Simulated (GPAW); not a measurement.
# Core-hole calculation of the O K edge in CoBiO3 (P4mm), part 4 of 4

Aim: the near-edge shape at the O K edge of CoBiO3 (P4mm), and what the core hole does to it.

GPAW 26.7.0; X-ray absorption from dipole matrix elements to empty bands, plane-wave PAW LDA+U.

So far. Step 6 (Spectrum with FCH, O atom 5): The hole costs E(hole) − E(ground) = 515.53 eV, and the lowest empty level of the hole cell on the spectrum's mesh lies at 9.28 eV, which puts the zero at 524.81 eV. Step 7 (Spectrum with FCH, O atom 7): The iterations didn't settle within their limit, so this step gives no result.

## Step 8: Spectrum with HCH, O atom 5

The holes are 5.3 Å apart. The data set carries half a charge, which charge=0 leaves uncompensated but for the background. Half a hole is Slater's transition state, a compromise that weakens the attraction. After the field has converged, empty bands are computed with the density fixed and the dipole matrix elements are summed.

Changed against the first core-hole run: core hole from full to half.

The input, xas.py:

```python
import numpy as np
from ase import Atoms
from ase.parallel import parprint, paropen
from gpaw import GPAW, PW, FermiDirac, Mixer, MixerDif, setup_paths
from gpaw.test import gen
setup_paths.insert(0, '.')
gen('O', name='hch1s', xcname='LDA', corehole=(1, 0, 0.5), write_xml=True)
from gpaw.mpi import world
world.barrier()

atoms = Atoms('Bi2Co2O6',
    cell=[[-3.72444395, -3.72444395, 0],
     [-3.72444395, 3.72444395, 0],
     [0, -3.72444395, -4.02083227]],
    scaled_positions=[[0.02547767, 0.97452233, 0.94904467],
     [0.52547766, 0.47452233, 0.94904467],
     [0.81140328, 0.68859672, 0.37719344],
     [0.31140328, 0.18859672, 0.37719344],
     [0.09804243, 0.90195757, 0.30391513],
     [0.59804243, 0.40195757, 0.30391513],
     [0.58128616, 0.91871384, 0.83742769],
     [0.08128616, 0.41871384, 0.83742769],
     [0.09804243, 0.40195757, 0.30391513],
     [0.59804243, 0.90195757, 0.30391513]],
    magmoms=[0.0, 0.0, 3.0, -3.0, 0.0, 0.0, 0.0, 0.0, 0.0, 0.0],
    pbc=True)
atoms.calc = calc = GPAW(legacy_gpaw=True, mode=PW(500, force_complex_dtype=True), xc='LDA', setups={'Co': ':d,5', 4: 'hch1s'},
    kpts={'size': (3, 3, 3), 'gamma': True}, occupations=FermiDirac(0.02),
    charge=0, mixer=MixerDif(0.05, 8, 50), maxiter=150,
    convergence={'density': 0.0001, 'eigenstates': 1e-6}, txt='scf.txt')
energy = atoms.get_potential_energy() + calc.get_reference_energy()
ef = calc.get_fermi_level()
out = dict(energy=energy, fermi=ef, forces=atoms.get_forces().tolist(), magmoms=atoms.get_magnetic_moments().tolist())
parprint(f'all-electron energy {energy:.4f} eV, Fermi level {ef:.4f} eV')
ev = np.array([[calc.get_eigenvalues(k, s) for k in range(len(calc.get_ibz_k_points()))] for s in range(calc.get_number_of_spins())])
out['homo'], out['lumo'], out['counts'] = ev[ev < ef].max(), ev[ev > ef].min(), sorted(set((ev < ef).sum((0, 2)).tolist()))
out['filled'] = (ev[:, 0] < ef).sum(1).tolist()

from ase.units import Ha
from gpaw.xas import dipole_matrix_elements
nb = int(calc.get_number_of_electrons() / 2) + 79
top, nb = nb, nb + 8 + nb // 12
nscf = calc.fixed_density(kpts={'size': (4, 4, 4), 'gamma': True}, nbands=nb,
    convergence={'bands': top, 'eigenstates': 5e-3}, maxiter=60, txt='nscf.txt')
cell = atoms.cell.array
ops = [cell.T @ U.T @ np.linalg.inv(cell.T) for U in nscf.wfs.kd.symmetry.op_scc]
filled = [42, 42]  # bands filled in the ground state, by spin
E = np.arange(-6, 34, 0.1)
fwhm = np.interp(E, [4, 25], [0.9, 3.5])
Y, X, zero, highest = 0, 0, 1e9, 1e9
for spin in range(nscf.get_number_of_spins()):
    wfs = nscf.wfs
    mine = wfs.bd.get_slice()  # this rank's bands
    A = dipole_matrix_elements(wfs.setups[4])
    eps = np.zeros((wfs.kd.nibzkpts, nb))
    d = np.zeros((3, A.shape[1], wfs.kd.nibzkpts, nb), complex)
    for kpt in wfs.kpt_u:
        if kpt.s == spin and 4 in kpt.P_ani:
            eps[kpt.k, mine] = kpt.eps_n * Ha
            d[:, :, kpt.k, mine] = (kpt.weight * wfs.nspins / 2) ** 0.5 * np.inner(A, kpt.P_ani[4])
    world.sum(eps)
    world.sum(d)
    T = np.einsum('amkn,bmkn->abkn', d, d.conj()).real
    T = sum(np.einsum('ai,ijkn,bj->abkn', R, T, R) for R in ops) / len(ops)
    empty = np.ones_like(eps, bool) & (np.arange(nb) >= filled[spin])
    zero, highest = min(zero, eps[empty].min()), min(highest, eps[:, top - 1].min())
    lines = [(eps, T, empty)] if spin == 0 else lines + [(eps, T, empty)]
for eps, T, empty in lines:
    f = np.einsum('aakn->akn', T).reshape(3, -1)
    x = eps.ravel() - zero
    w = np.interp(x, E, fwhm) / 2.35482
    g = np.exp(-0.5 * ((E[:, None] - x) / w) ** 2) / (w * (2 * np.pi) ** 0.5)
    Y = Y + (f * empty.ravel()) @ g.T
    X = X + (f * ~empty.ravel()) @ g.T
out.update(E=E.round(2).tolist(), xas=Y.tolist(), xes=X.tolist(), zero=zero, valid=highest - zero, nk=len(eps), nb=nb)
for i in range(0, len(E), 10):
    parprint(f'{E[i]:7.2f}', *(f'{v:10.3e}' for v in Y[:, i]))
import json
with paropen('out.json', 'w') as f:
    json.dump(out, f)
```

Started as:

```sh
OMP_NUM_THREADS=1 mpirun -n 4 gpaw python xas.py
```

Numbers of over 12 decimals in the logs are rounded to 6 here.

The program printed:

```text
Input parameters:
  convergence: {density: 0.0001,
                eigenstates: 1e-06}
  kpts: {gamma: True,
         size: (3, 3, 3)}
  maxiter: 150
  mixer: {backend: pulay,
          beta: 0.05,
          method: difference,
          nmaxold: 8,
          weight: 50}
  mode: {ecut: 500.0,
         force_complex_dtype: True,
         name: pw}
  occupations: {fixmagmom: False,
                name: fermi-dirac,
[...]
2s:      -1.207218    -1.208471
2p:      -0.667934    -0.672941
*d:                    0.000894
*f:                    0.033554
-------------------------------
all-electron energy -1256736.6467 eV, Fermi level 8.8017 eV
  -6.00  8.438e-62  8.647e-66  1.046e-60
  -5.00  2.002e-45  1.363e-48  2.465e-44
  -4.00  5.433e-32  2.409e-34  6.224e-31
  -3.00  2.202e-21  4.942e-23  1.722e-20
[...]
32.00  7.510e-05  1.097e-04  1.355e-04
  33.00  8.727e-05  1.373e-04  1.418e-04
[key lines of the parts left out:]
Converged after 31 iterations.
Dipole moment: (-0.003436, 9.273931, -12.023598) |e|*Ang
Free energy:    -81.220731
Fermi level: 8.80166
```

Run time: 2.5 min. Hardware: 4 MPI ranks of Intel Xeon Platinum 8488C (Sapphire Rapids), shared host; peak memory 0.56 GiB.

```
E (eV)  first run  this run
  -2.0       0.00      0.00
  -1.0       0.00      0.00
   0.0       0.23      0.24
   1.0       0.70      0.75
   2.0       1.46      1.16
   3.0       2.55      3.05
   4.0       0.68      1.26
   5.0       0.14      0.21
   6.0       0.00      0.00
   7.0       0.07      0.02
   8.0       0.45      0.23
   9.0       1.49      0.94
  10.0       2.02      1.65
  11.0       1.62      1.53
  12.0       1.81      1.82
  13.0       1.47      1.73
  14.0       0.86      1.06
  15.0       0.64      0.70
  16.0       0.64      0.62
  17.0       0.82      0.75
  18.0       0.96      0.91
  19.0       0.93      0.91
  20.0       0.91      0.89
  21.0       0.85      0.84
  22.0       0.68      0.70
  23.0       0.52      0.54
  24.0       0.45      0.46
  25.0       0.46      0.44
  26.0       0.50      0.46
  27.0       0.57      0.51
  28.0       0.64      0.56
  29.0       0.68      0.59
  30.0       0.69      0.59
  31.0       0.72      0.61
  32.0       0.81      0.69
```

Against the first run the r.m.s. difference is 22 %. A shift of +0.4 eV leaves 14 %. The highest intensity below 16 eV goes from 2.7 eV (2.82) to 3.0 eV (3.05).

## Step 9: What the core hole does

Both curves are counted from their own zero, so only the shift of weight within the empty states shows.

```
E (eV)  no hole   FCH
  -2.0     0.00  0.00
  -1.0     0.00  0.00
   0.0     0.25  0.23
   1.0     0.82  0.70
   2.0     0.96  1.46
   3.0     2.62  2.55
   4.0     2.26  0.68
   5.0     0.49  0.14
   6.0     0.01  0.00
   7.0     0.01  0.07
   8.0     0.13  0.45
   9.0     0.61  1.49
  10.0     1.23  2.02
  11.0     1.29  1.62
  12.0     1.66  1.81
  13.0     1.89  1.47
  14.0     1.31  0.86
  15.0     0.80  0.64
  16.0     0.64  0.64
  17.0     0.71  0.82
  18.0     0.86  0.96
  19.0     0.90  0.93
  20.0     0.87  0.91
  21.0     0.83  0.85
  22.0     0.71  0.68
  23.0     0.56  0.52
  24.0     0.47  0.45
  25.0     0.44  0.46
  26.0     0.44  0.50
  27.0     0.47  0.57
  28.0     0.51  0.64
  29.0     0.53  0.68
  30.0     0.53  0.69
  31.0     0.54  0.72
  32.0     0.60  0.81
```

With each curve scaled to its own mean, the area from −2 to 6 eV with the hole is 5.8 against 7.5, and the centre of weight from −1 to 20 eV moves by +0.3 eV (first and strongest maxima below 20 eV: 3.4 eV (2.96), 12.8 eV (1.92) and 18.7 eV (0.90) without the hole, 2.7 eV (2.82), 9.8 eV (2.05) and 12.1 eV (1.81) with it): the weight at the onset falls, probably as the absorber's own filled states drop away from the neighbours' empty ones and mix less with them.

## Step 10: Runs not followed above

These runs aren't followed: redraws of a spectrum that repeat one shown, runs with a planted fault or a state judged unsound, or a program's part that gave no sound spectrum.

| program | step | status | elapsed |
| --- | --- | --- | --- |
| GPAW | spectrum with FCH | converged | 2.4 min |

## Step 11: Outcome

```json
{"absorber and edge": "O K, atom 5 of the ground-state input (counted from 1)", "surroundings": "2 Co at 1.89 Å and 2 Bi at 2.35 Å (4-fold, site symmetry 2mm)", "highest intensity below 16 eV": "2.7 eV above the zero, height 2.82", "photon energy of the zero (spin-polarised hole, raw)": "524.8 eV (LDA puts this hole about 4 eV below PBE, itself good to a few eV)"}
```

In words: The O K edge of atom 5, with 2 Co at 1.89 Å and 2 Bi at 2.35 Å (4-fold, site symmetry 2mm), has its highest intensity of the first 16 eV at 2.7 eV above the zero, near 528 eV in photon energy (LDA puts this hole about 4 eV below PBE, itself good to a few eV), 2.8 times the mean level of the first 20 eV (Gaussian full width 0.9 eV up to 4 eV, rising linearly to 3.5 eV at 25 eV). With each curve scaled to its own mean, the area from −2 to 6 eV with the hole is 5.8 against 7.5, and the centre of weight from −1 to 20 eV moves by +0.3 eV (first and strongest maxima below 20 eV: 3.4 eV (2.96), 12.8 eV (1.92) and 18.7 eV (0.90) without the hole, 2.7 eV (2.82), 9.8 eV (2.05) and 12.1 eV (1.81) with it): the weight at the onset falls, probably as the absorber's own filled states drop away from the neighbours' empty ones and mix less with them. Changing the core hole from full to half alters the shape by 22 % r.m.s., a modest effect on the whole. At the O K edge of atom 5 polarisation matters most near 9.8 eV, where the curves differ by 0.9 on this scale. The hole lies in one spin channel, while the script sums the empty states of both and takes the lower zero; where the two channels are split, this blurs and shifts the curve. The crystal has 2 inequivalent O sites and not all are shown here, while a measurement adds them all. The spins start antiferromagnetically in a simple order, which needn't be the measured one; gap and edge can depend on it. The holes are only 5.3 Å apart, so the shape is probably not converged with cell size; no larger cell was run here. The mesh is coarse (0.39 Å⁻¹ between points), so small maxima may be mesh ripples. The structure is a computed Materials Project entry and may be a hypothetical form.

[Banner, clock and machine lines of the logs are left out without a mark of their own.]

[Logs are printed without paths, hosts, clocks, repeated set-up lines and the standing remarks that a program may print on its own settings, such as how far it seeks lower states.]

[Hosts, paths, dates, database ids (printed as entryN), source tags and the programs' standing remarks are cut or masked in the printed files.]

[Lists of maxima count a maximum above −3 eV only where it reaches 4 % of the highest in the window and stands out from its surroundings by 2 % of it (1.5 % where it reaches 55 %); shoulders and weaker maxima are passed over, and of the rest the first, up to two pre-edge ones and the few strongest are named.]
